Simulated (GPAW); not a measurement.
# Pd L₃ ELNES/XANES of LiPd (P-6m2) from DFT, part 2 of 3

How does the Pd L₃ edge of LiPd (P-6m2) move when the bonds are compressed or stretched?

GPAW 26.7.0; X-ray absorption from dipole matrix elements to empty bands, plane-wave PAW LDA.

So far. Step 2 (Ground state of the crystal): The mesh shows no gap, so the system is treated as a metal and the core electron is put at the Fermi level (neutral cell).

## Step 4: Spectrum with XCH, Pd atom 1

The holes are 6.3 Å apart. In GPAW the data set carries the hole's charge, so charge=0 means a charged cell and charge=-1 a neutral one. The excited electron is kept in the cell, where it fills the lowest empty states and screens the hole. After the field has converged, empty bands are computed with the density fixed and the dipole matrix elements are summed.

The absorber has 6 Li at 2.61 Å and 6 Pd at 2.77 Å (anticuboctahedral, as in hcp, site symmetry -6m2).

Contents of xas.py:

```python
import numpy as np
from ase import Atoms
from ase.parallel import parprint, paropen
from gpaw import GPAW, PW, FermiDirac, Mixer, MixerDif, setup_paths
from gpaw.test import gen
setup_paths.insert(0, '.')
gen('Pd', name='fch2p', xcname='LDA', corehole=(2, 1, 1), write_xml=True)
from gpaw.mpi import world
world.barrier()

atoms = Atoms('Pd8Li8',
    cell=[[0, -4.7931042, -4.1306],
     [0, 4.7931042, -4.1306],
     [5.5346, 0, 4.1306]],
    scaled_positions=[[0.58333333, 0.91666667, 0],
     [0.08333333, 0.41666667, 0],
     [0.83333333, 0.16666667, 0.5],
     [0.45833333, 0.29166667, 0.25],
     [0.20833333, 0.04166667, 0.75],
     [0.33333333, 0.66666667, 0.5],
     [0.95833333, 0.79166667, 0.25],
     [0.70833333, 0.54166667, 0.75],
     [0, 0, 0],
     [0.5, 0.5, 0],
     [0.25, 0.25, 0.5],
     [0.875, 0.375, 0.25],
     [0.625, 0.125, 0.75],
     [0.75, 0.75, 0.5],
     [0.375, 0.875, 0.25],
     [0.125, 0.625, 0.75]],
    pbc=True)
atoms.calc = calc = GPAW(legacy_gpaw=True, mode=PW(500), xc='LDA', setups={0: 'fch2p'},
    kpts={'size': (3, 3, 3), 'gamma': True}, occupations=FermiDirac(0.1),
    charge=-1, mixer=Mixer(0.1, 5, 50), maxiter=150,
    convergence={'density': 0.0001}, txt='scf.txt')
energy = atoms.get_potential_energy() + calc.get_reference_energy()
ef = calc.get_fermi_level()
out = dict(energy=energy, fermi=ef, forces=atoms.get_forces().tolist())
parprint(f'all-electron energy {energy:.4f} eV, Fermi level {ef:.4f} eV')
ev = np.array([[calc.get_eigenvalues(k, s) for k in range(len(calc.get_ibz_k_points()))] for s in range(calc.get_number_of_spins())])
out['homo'], out['lumo'], out['counts'] = ev[ev < ef].max(), ev[ev > ef].min(), sorted(set((ev < ef).sum((0, 2)).tolist()))
out['filled'] = (ev[:, 0] < ef).sum(1).tolist()

from ase.units import Ha
from gpaw.xas import dipole_matrix_elements
nb = int(calc.get_number_of_electrons() / 2) + 173
top, nb = nb, nb + 8 + nb // 12
nscf = calc.fixed_density(kpts={'size': (3, 3, 3), 'gamma': True}, nbands=nb,
    convergence={'bands': top, 'eigenstates': 1e-5}, maxiter=60, txt='nscf.txt')
cell = atoms.cell.array
ops = [cell.T @ U.T @ np.linalg.inv(cell.T) for U in nscf.wfs.kd.symmetry.op_scc]
E = np.arange(-6, 34, 0.1)
fwhm = np.interp(E, [4, 25], [2.25, 3.5])
Y, X, zero, highest = 0, 0, 1e9, 1e9
for spin in range(nscf.get_number_of_spins()):
    wfs = nscf.wfs
    A = dipole_matrix_elements(wfs.setups[0])
    eps = np.zeros((wfs.kd.nibzkpts, nb))
    d = np.zeros((3, A.shape[1], wfs.kd.nibzkpts, nb), complex)
    for kpt in wfs.kpt_u:
        if kpt.s == spin and 0 in kpt.P_ani:
            eps[kpt.k] = kpt.eps_n * Ha
            d[:, :, kpt.k] = (kpt.weight * wfs.nspins / 2) ** 0.5 * np.inner(A, kpt.P_ani[0])
    world.sum(eps)
    world.sum(d)
    T = np.einsum('amkn,bmkn->abkn', d, d.conj()).real
    T = sum(np.einsum('ai,ijkn,bj->abkn', R, T, R) for R in ops) / len(ops)
    empty = eps > ef
    zero, highest = min(zero, eps[empty].min()), min(highest, eps[:, top - 1].min())
    lines = [(eps, T, empty)] if spin == 0 else lines + [(eps, T, empty)]
for eps, T, empty in lines:
    f = np.einsum('aakn->akn', T).reshape(3, -1)
    x = eps.ravel() - zero
    w = np.interp(x, E, fwhm) / 2.35482
    g = np.exp(-0.5 * ((E[:, None] - x) / w) ** 2) / (w * (2 * np.pi) ** 0.5)
    Y = Y + (f * empty.ravel()) @ g.T
    X = X + (f * ~empty.ravel()) @ g.T
out.update(E=E.round(2).tolist(), xas=Y.tolist(), xes=X.tolist(), zero=zero, valid=highest - zero, nk=len(eps), nb=nb)
for i in range(0, len(E), 10):
    parprint(f'{E[i]:7.2f}', *(f'{v:10.3e}' for v in Y[:, i]))
import json
with paropen('out.json', 'w') as f:
    json.dump(out, f)
```

Run with:

```bash
$ OMP_NUM_THREADS=1 mpirun -n 2 gpaw python xas.py
```

Numbers of over 12 decimals in the logs are rounded to 6 here.

The log of the run:

```text
Input parameters:
  charge: -1
  convergence: {density: 0.0001}
  kpts: {gamma: True,
         size: (3, 3, 3)}
  maxiter: 150
  mixer: {backend: pulay,
          beta: 0.1,
          method: separate,
          nmaxold: 5,
          weight: 50}
  mode: {ecut: 500.0,
         name: pw}
  occupations: {fixmagmom: False,
                name: fermi-dirac,
                width: 0.1}
  setups: {0: fch2p}

Initialize ...

[... PAW data sets ...]

Reference energy: -1095161.750745  # eV

Spin-paired calculation

[... convergence settings ...]
Symmetries present (total): 2
  [... symmetry matrices ...]

27 k-points: 3 x 3 x 3 Monkhorst-Pack grid
10 k-points in the irreducible part of the Brillouin zone
       k-points in crystal coordinates                weights
   0:     0.00000000    0.00000000    0.00000000          1/27
   1:     0.00000000    0.00000000    0.33333333          2/27
   2:     0.00000000    0.33333333    0.00000000          4/27
   3:     0.00000000    0.33333333    0.33333333          2/27
   4:     0.33333333   -0.33333333    0.00000000          2/27
   5:     0.33333333   -0.33333333    0.33333333          4/27
   6:     0.33333333    0.00000000    0.00000000          4/27
   7:     0.33333333    0.00000000    0.33333333          2/27
   8:     0.33333333    0.33333333   -0.33333333          2/27
   9:     0.33333333    0.33333333    0.33333333          4/27

Wave functions: Plane wave expansion
  Cutoff energy: 500.000 eV
  Number of coefficients (min, max): 5544, 5579
  Pulay-stress correction: 0.000000 eV/Ang^3 (de/decut=0.000000)
  Using FFTW library
  Wavefunction extrapolation:
    Improved wavefunction reuse through dual PAW basis

Occupation numbers: Fermi-Dirac:
  width: 0.1000  # eV

Eigensolver
   Davidson(niter=2)

Densities:
  Coarse grid: 36*36*36 grid
  Fine grid: 72*72*72 grid
  Total Charge: 0.000000

Density mixing:
  Method: separate
  Backend: pulay
  Linear mixing parameter: 0.1
  old densities: 5
  Width of damping distribution: 1.1
  Damping of long wavelength oscillations: 50

[... Hamiltonian set-up ...]
Number of atoms: 16
Number of atomic orbitals: 128
Number of bands in calculation: 87
Number of valence electrons: 137
Bands to converge: occupied

... initialized

Initializing position-dependent things.

Density initialized from atomic densities
Creating initial wave functions:
  87 bands from LCAO basis set

                   PdLi

         Li     Li
          Pd     PLi

            PdLi   Pd
              Pd
         Li     Li
          PLi

            Pd

Atomic positions and initial magnetic moments

Positions:
   0 Pd     0.000000    1.597701   -6.195900    ( 0.0000,  0.0000,  0.0000)
   1 Pd     0.000000    1.597701   -2.065300    ( 0.0000,  0.0000,  0.0000)
   2 Pd     2.767300   -3.195403   -2.065300    ( 0.0000,  0.0000,  0.0000)
   3 Pd     1.383650   -0.798851   -2.065300    ( 0.0000,  0.0000,  0.0000)
   4 Pd     4.150950   -0.798851    2.065300    ( 0.0000,  0.0000,  0.0000)
   5 Pd     2.767300    1.597701   -2.065300    ( 0.0000,  0.0000,  0.0000)
   6 Pd     1.383650   -0.798851   -6.195900    ( 0.0000,  0.0000,  0.0000)
[...]
13 Li     2.767300    0.000000   -4.130600    ( 0.0000,  0.0000,  0.0000)
  14 Li     1.383650    2.396552   -4.130600    ( 0.0000,  0.0000,  0.0000)
  15 Li     4.150950    2.396552    0.000000    ( 0.0000,  0.0000,  0.0000)

Unit cell:
           periodic     x           y           z      points  spacing
  1. axis:    yes    0.000000   -4.793104   -4.130600    36     0.1513
  2. axis:    yes    0.000000    4.793104   -4.130600    36     0.1513
  3. axis:    yes    5.534600    0.000000    4.130600    36     0.1537

  Lengths:   6.327377   6.327377   6.906059
  Angles:  112.982884 112.982884  98.491807

Effective grid spacing dv^(1/3) = 0.1675

iter:   1  -108.949299
iter:   2   -78.909353   -0.31  -0.85
iter:   3   -71.480188   -0.16  -1.13
iter:   4   -71.023675   -1.46  -1.63
iter:   5   -70.720953   -1.78  -1.69
iter:   6   -70.498368   -1.78  -1.76
iter:   7   -70.426845   -2.68  -2.37
iter:   8   -70.437148   -2.19  -2.42
iter:   9   -70.385315c  -2.85  -2.55
iter:  10   -70.385212c  -3.81  -2.96
iter:  11   -70.384284c  -4.38  -3.17
iter:  12   -70.383634c  -4.14  -3.20
iter:  13   -70.384195c  -4.50  -3.58
iter:  14   -70.384064c  -5.61  -3.65
iter:  15   -70.383658c  -4.77  -3.75
iter:  16   -70.383621c  -6.05  -4.24c
iter:  17   -70.383621c  -6.84  -4.38c
iter:  18   -70.383626c  -7.31  -4.40c
iter:  19   -70.383641c  -7.07  -4.44c
iter:  20   -70.383637c  -7.44c -4.61c

Converged after 20 iterations.

Dipole moment: (-0.000000, -0.870695, 0.068128) |e|*Ang

Energy contributions relative to reference atoms: (reference = -1095161.750745)

Kinetic:         -1.183272
Potential:      -27.083443
External:        +0.000000
XC:             -40.433196
Entropy (-ST):   -0.203618
Local:           -1.581917
SIC:             +0.000000
--------------------------
Free energy:    -70.485446
Extrapolated:   -70.383637

Showing only first 2 kpts
 Kpt  Band  Eigenvalues  Occupancy
  0    66      5.60224    1.71057
  0    67      5.64056    1.60228
  0    68      5.64876    1.57551
  0    69      6.26702    0.01521

  1    66      5.09172    1.99795
  1    67      5.25562    1.98948
  1    68      5.82552    0.77577
[...]
Fermi level: 5.77990

No gap
No difference between direct/indirect transitions

Forces in eV/Ang:
  0 Pd    0.00000   -0.00128    0.00000
  1 Pd    0.00000    0.00594    0.00000
  2 Pd    0.23526   -0.01120    0.00000
  3 Pd    0.08764    0.19723    0.00000
  4 Pd   -0.08764    0.19723    0.00000
  5 Pd   -0.23526   -0.01120    0.00000
  6 Pd    0.08653   -0.18092    0.00000
[...]
13 Li   -0.00000   -0.02184   -0.00000
 14 Li    0.16723    0.10146    0.14963
 15 Li   -0.16723    0.10146    0.14963
Scalar-relativistic atomic LDA calculation for Pd (Palladium, Z=46)
Core hole in 2p state (2p occupation: 5.0)
600 radial gridpoints.
|------------------------------------------------|
|------------------------------------------------|
[... the atom generator's iteration count ...]

Energy contributions:
-------------------------
Kinetic:    +5098.428595
XC:          -134.424208
Potential:  -9883.942445
-------------------------
Total:      -4919.938057

state      eigenvalue         ekin         rmax
-----------------------------------------------
1s^2.0 :  -892.398049  1124.251513        0.021
2s^2.0 :  -133.384537   234.323541        0.116
2p^5.0 :  -120.666908   224.407343        0.093
3s^2.0 :   -24.790166    65.749778        0.338
3p^6.0 :   -20.481673    61.454361        0.330
3d^10.0:   -13.571243    56.309536        0.274
4s^2.0 :    -3.686875    16.689598        0.832
4p^6.0 :    -2.413100    13.900480        0.883
4d^10.0:    -0.589396     7.913861        1.033
5p^0.0 :    -0.231427     1.055959        3.018
5s^0.0 :    -0.414986     1.827655        2.391
-----------------------------------------------
(units: Bohr and Hartree)

Generating PAW setup
Kinetic energy of the core from tauc = 5053.991019200544
Cutoffs:
rc(s)=2.320
rc(p)=2.570
rc(d)=2.320
rc(vbar)=2.300
rc(comp)=2.250
rc(nct)=2.570

Kinetic energy of the core states: 4935.887101
Charge: 1.0
Core electrons: 29.0
Valence electrons: 16.0
Pseudo-core charge: 0.058290
Shape function alpha=1.975
Pseudo-electron charge 4.505477
state    eigenvalue         norm
--------------------------------
5s(0) :    -0.414986     1.036677
*s    :     0.585014
4p(6) :    -2.413100     0.084719
5p(0) :    -0.231427     1.008365
4d(10):    -0.589396     0.393887
*d    :     0.410604
--------------------------------

Diagonalizing with gridspacing h=0.050

state   all-electron     PAW
-------------------------------
5s:      -0.414986    -0.415297
4p:      -2.413100    -2.413438
4d:      -0.589396    -0.590147
*f:                   -0.016713
-------------------------------
<dir> UserWarning: Initial realspace grid (35,35,36) inconsistent with symmetries.
  warnings.warn(
<dir> UserWarning: Using symmetrized grid: (36,36,36).

  warnings.warn('Using symmetrized grid: ({},{},{}).\n'.format(*N_c))
<dir> UserWarning: Initial realspace grid (35,35,36) inconsistent with symmetries.
  warnings.warn(
<dir> UserWarning: Using symmetrized grid: (36,36,36).

  warnings.warn('Using symmetrized grid: ({},{},{}).\n'.format(*N_c))
all-electron energy -1095232.1344 eV, Fermi level 5.7799 eV
[...]
31.00  4.823e-06  4.912e-06  5.245e-06
  32.00  4.902e-06  4.976e-06  5.550e-06
  33.00  4.727e-06  4.728e-06  5.502e-06
```

Elapsed: 6.2 min, on 2 MPI ranks of Arm Neoverse V1, shared host; peak memory 0.61 GiB.

The Pd L₃ spectrum, Pd atom 1, excited-electron core hole (neutral cell) (energy from the lowest empty level; intensity scaled to a mean of 1 over the first 20 eV; polarised curves are means over the symmetry-equivalent atoms):

```csv
E (eV),isotropic,ε ⊥ c,ε ∥ c
-2.0,0.03,0.03,0.02
-1.5,0.08,0.08,0.07
-1.0,0.18,0.20,0.16
-0.5,0.36,0.38,0.31
0.0,0.57,0.60,0.50
0.5,0.76,0.79,0.69
1.0,0.88,0.90,0.83
1.5,0.91,0.91,0.91
2.0,0.91,0.88,0.96
2.5,0.89,0.84,0.99
3.0,0.86,0.79,1.01
3.5,0.80,0.72,0.97
4.0,0.71,0.63,0.88
4.5,0.64,0.57,0.78
5.0,0.64,0.59,0.75
5.5,0.75,0.71,0.84
6.0,0.92,0.87,1.01
6.5,1.08,1.02,1.20
7.0,1.18,1.09,1.34
7.5,1.20,1.10,1.40
8.0,1.18,1.07,1.38
8.5,1.12,1.03,1.31
9.0,1.09,1.01,1.24
9.5,1.11,1.05,1.22
10.0,1.19,1.15,1.27
10.5,1.31,1.28,1.38
11.0,1.41,1.38,1.47
11.5,1.42,1.39,1.49
12.0,1.36,1.33,1.43
12.5,1.26,1.23,1.30
13.0,1.15,1.14,1.17
13.5,1.07,1.07,1.05
14.0,1.02,1.04,0.97
14.5,1.00,1.04,0.92
15.0,1.00,1.06,0.88
15.5,1.01,1.09,0.85
16.0,1.01,1.11,0.81
16.5,1.00,1.12,0.77
17.0,0.98,1.11,0.73
17.5,0.96,1.08,0.71
18.0,0.92,1.03,0.71
18.5,0.87,0.95,0.72
19.0,0.82,0.87,0.74
19.5,0.79,0.80,0.78
20.0,0.78,0.76,0.82
20.5,0.80,0.76,0.86
21.0,0.82,0.78,0.89
21.5,0.84,0.81,0.90
22.0,0.85,0.83,0.89
22.5,0.85,0.84,0.88
23.0,0.86,0.85,0.88
23.5,0.88,0.87,0.90
24.0,0.92,0.91,0.94
24.5,0.98,0.96,1.00
25.0,1.03,1.02,1.06
25.5,1.08,1.07,1.11
26.0,1.12,1.11,1.14
26.5,1.14,1.13,1.15
27.0,1.15,1.14,1.15
27.5,1.14,1.14,1.14
28.0,1.13,1.14,1.12
28.5,1.12,1.12,1.11
29.0,1.11,1.12,1.11
29.5,1.12,1.12,1.13
30.0,1.15,1.14,1.17
30.5,1.19,1.17,1.23
31.0,1.23,1.20,1.30
31.5,1.26,1.22,1.34
32.0,1.27,1.22,1.37
```

Main maxima below 30 eV (height): 1.6 eV (0.92), 7.4 eV (1.20), 11.4 eV (1.43) and 27.0 eV (1.15). At an L edge the dipole rule selects empty d (and weakly s) states on the absorber.

The energy difference (zero at 3214 eV) isn't read as a photon energy: for so heavy an absorber the terms left out (core spin–orbit splitting, the hole's spin, the functional's error) amount to tens of eV or more.

## Step 5: Reference energy of the supercell

The cell changes for the next run, so it gets a reference energy of its own.

The cell differs from the one that the last finished run ended in (a 6.327 → 6.198 Å, b 6.327 → 6.198 Å, c 6.906 → 6.765 Å).

Contents of scf.py:

```python
import numpy as np
from ase import Atoms
from ase.parallel import parprint, paropen
from gpaw import GPAW, PW, FermiDirac, Mixer, MixerDif, setup_paths
from gpaw.test import gen
setup_paths.insert(0, '.')
gen('Pd', name='nch2p', xcname='LDA', corehole=(2, 1, 0), write_xml=True)
from gpaw.mpi import world
world.barrier()

atoms = Atoms('Pd8Li8',
    cell=[[0, -4.69525829, -4.04627838],
     [0, 4.69525829, -4.04627838],
     [5.42161728, 0, 4.04627838]],
    scaled_positions=[[0.58333333, 0.91666667, 0],
     [0.08333333, 0.41666667, 0],
     [0.83333333, 0.16666667, 0.5],
     [0.45833333, 0.29166667, 0.25],
     [0.20833333, 0.04166667, 0.75],
     [0.33333333, 0.66666667, 0.5],
     [0.95833333, 0.79166667, 0.25],
     [0.70833333, 0.54166667, 0.75],
     [0, 0, 0],
     [0.5, 0.5, 0],
     [0.25, 0.25, 0.5],
     [0.875, 0.375, 0.25],
     [0.625, 0.125, 0.75],
     [0.75, 0.75, 0.5],
     [0.375, 0.875, 0.25],
     [0.125, 0.625, 0.75]],
    pbc=True)
atoms.calc = calc = GPAW(legacy_gpaw=True, mode=PW(500), xc='LDA', setups={0: 'nch2p'},
    kpts={'size': (3, 3, 3), 'gamma': True}, occupations=FermiDirac(0.1),
    charge=0, mixer=Mixer(0.1, 5, 50), maxiter=150,
    convergence={'density': 0.0001}, txt='scf.txt')
energy = atoms.get_potential_energy() + calc.get_reference_energy()
ef = calc.get_fermi_level()
out = dict(energy=energy, fermi=ef, forces=atoms.get_forces().tolist())
parprint(f'all-electron energy {energy:.4f} eV, Fermi level {ef:.4f} eV')
ev = np.array([[calc.get_eigenvalues(k, s) for k in range(len(calc.get_ibz_k_points()))] for s in range(calc.get_number_of_spins())])
out['homo'], out['lumo'], out['counts'] = ev[ev < ef].max(), ev[ev > ef].min(), sorted(set((ev < ef).sum((0, 2)).tolist()))
out['filled'] = (ev[:, 0] < ef).sum(1).tolist()
import json
with paropen('out.json', 'w') as f:
    json.dump(out, f)
```

Run with:

```bash
$ OMP_NUM_THREADS=1 mpirun -n 2 gpaw python scf.py
```

The log of the run:

```text
Input parameters:
  convergence: {density: 0.0001}
  kpts: {gamma: True,
         size: (3, 3, 3)}
  maxiter: 150
  mixer: {backend: pulay,
          beta: 0.1,
          method: separate,
          nmaxold: 5,
          weight: 50}
  mode: {ecut: 500.0,
         name: pw}
  occupations: {fixmagmom: False,
                name: fermi-dirac,
                width: 0.1}
  setups: {0: nch2p}

Initialize ...

[...]
<dir> UserWarning: Initial realspace grid (32,32,35) inconsistent with symmetries.
  warnings.warn(
<dir> UserWarning: Using symmetrized grid: (35,35,35).

  warnings.warn('Using symmetrized grid: ({},{},{}).\n'.format(*N_c))
<dir> UserWarning: Initial realspace grid (32,32,35) inconsistent with symmetries.
  warnings.warn(
<dir> UserWarning: Using symmetrized grid: (35,35,35).

  warnings.warn('Using symmetrized grid: ({},{},{}).\n'.format(*N_c))
all-electron energy -1098446.4165 eV, Fermi level 6.3766 eV
[key lines of the parts left out:]
Converged after 20 iterations.
Dipole moment: (0.000000, -0.583174, -0.000000) |e|*Ang
Free energy:    -64.988782
Fermi level: 6.37661
```

Wall time 1.9 min (2 MPI ranks); peak memory 0.37 GiB; 3.8 min of CPU time.

Reference energy: -1098446.417 eV with the cores included.

## Step 6: Spectrum with XCH, Pd atom 1

Shorter bonds are expected to push antibonding states and scattering resonances up, and longer ones down; the cell is scaled to test that.

Changed against the first core-hole run: volume scale from 1 to 0.94.

Changes to xas.py since step 4:

```diff
@@ -11,5 +11,5 @@
 atoms = Atoms('Pd8Li8',
-    cell=[[0, -4.7931042, -4.1306],
-     [0, 4.7931042, -4.1306],
-     [5.5346, 0, 4.1306]],
+    cell=[[0, -4.69525829, -4.04627838],
+     [0, 4.69525829, -4.04627838],
+     [5.42161728, 0, 4.04627838]],
     scaled_positions=[[0.58333333, 0.91666667, 0],
@@ -45,3 +45,3 @@
 from gpaw.xas import dipole_matrix_elements
-nb = int(calc.get_number_of_electrons() / 2) + 173
+nb = int(calc.get_number_of_electrons() / 2) + 165
 top, nb = nb, nb + 8 + nb // 12
```

Run with:

```bash
$ OMP_NUM_THREADS=1 mpirun -n 2 gpaw python xas.py
```

The log of the run:

```text
Input parameters:
  charge: -1
  convergence: {density: 0.0001}
  kpts: {gamma: True,
         size: (3, 3, 3)}
  maxiter: 150
  mixer: {backend: pulay,
          beta: 0.1,
          method: separate,
          nmaxold: 5,
          weight: 50}
  mode: {ecut: 500.0,
         name: pw}
  occupations: {fixmagmom: False,
                name: fermi-dirac,
                width: 0.1}
  setups: {0: fch2p}

Initialize ...

[...]
warnings.warn('Using symmetrized grid: ({},{},{}).\n'.format(*N_c))
<dir> UserWarning: Initial realspace grid (32,32,35) inconsistent with symmetries.
  warnings.warn(
<dir> UserWarning: Using symmetrized grid: (35,35,35).

  warnings.warn('Using symmetrized grid: ({},{},{}).\n'.format(*N_c))
all-electron energy -1095232.1030 eV, Fermi level 6.4621 eV
[...]
32.00  4.705e-06  4.790e-06  5.032e-06
  33.00  4.829e-06  4.912e-06  5.430e-06
[key lines of the parts left out:]
Converged after 19 iterations.
Dipole moment: (0.000000, -0.763702, 0.065839) |e|*Ang
Free energy:    -70.452894
Fermi level: 6.46213
```

It took 5.6 min on 2 MPI ranks; peak memory 0.58 GiB; 11 min of CPU time.

| E (eV) | first run | this run |
| --- | --- | --- |
| -2.0 | 0.03 | 0.02 |
| -1.0 | 0.18 | 0.18 |
| 0.0 | 0.57 | 0.57 |
| 1.0 | 0.88 | 0.89 |
| 2.0 | 0.91 | 0.91 |
| 3.0 | 0.86 | 0.87 |
| 4.0 | 0.71 | 0.74 |
| 5.0 | 0.64 | 0.59 |
| 6.0 | 0.92 | 0.79 |
| 7.0 | 1.18 | 1.11 |
| 8.0 | 1.18 | 1.20 |
| 9.0 | 1.09 | 1.10 |
| 10.0 | 1.19 | 1.09 |
| 11.0 | 1.41 | 1.32 |
| 12.0 | 1.36 | 1.44 |
| 13.0 | 1.15 | 1.27 |
| 14.0 | 1.02 | 1.07 |
| 15.0 | 1.00 | 1.00 |
| 16.0 | 1.01 | 1.00 |
| 17.0 | 0.98 | 1.00 |
| 18.0 | 0.92 | 0.95 |
| 19.0 | 0.82 | 0.87 |
| 20.0 | 0.78 | 0.78 |
| 21.0 | 0.82 | 0.77 |
| 22.0 | 0.85 | 0.82 |
| 23.0 | 0.86 | 0.85 |
| 24.0 | 0.92 | 0.85 |
| 25.0 | 1.03 | 0.90 |
| 26.0 | 1.12 | 0.99 |
| 27.0 | 1.15 | 1.06 |
| 28.0 | 1.13 | 1.08 |
| 29.0 | 1.11 | 1.07 |
| 30.0 | 1.15 | 1.04 |
| 31.0 | 1.23 | 1.07 |
| 32.0 | 1.27 | 1.16 |

The scaled spectrum changes by 6 % r.m.s. The highest intensity below 24 eV goes from 11.4 eV (1.43) to 11.8 eV (1.44).

The photon energy of the zero moves by +0.19 eV.

(Continued in part 3 of 3.)

[Banner, clock and machine lines of the logs are left out without a mark of their own.]

[Logs are printed without paths, hosts, clocks, repeated set-up lines and the standing remarks that a program may print on its own settings, such as how far it seeks lower states.]

[Hosts, paths, dates, database ids (printed as entryN), source tags and the programs' standing remarks are cut or masked in the printed files.]

[Lists of maxima count a maximum above −3 eV only where it reaches 4 % of the highest in the window and stands out from its surroundings by 2 % of it (1.5 % where it reaches 55 %); shoulders and weaker maxima are passed over, and of the rest the first, up to two pre-edge ones and the few strongest are named.]
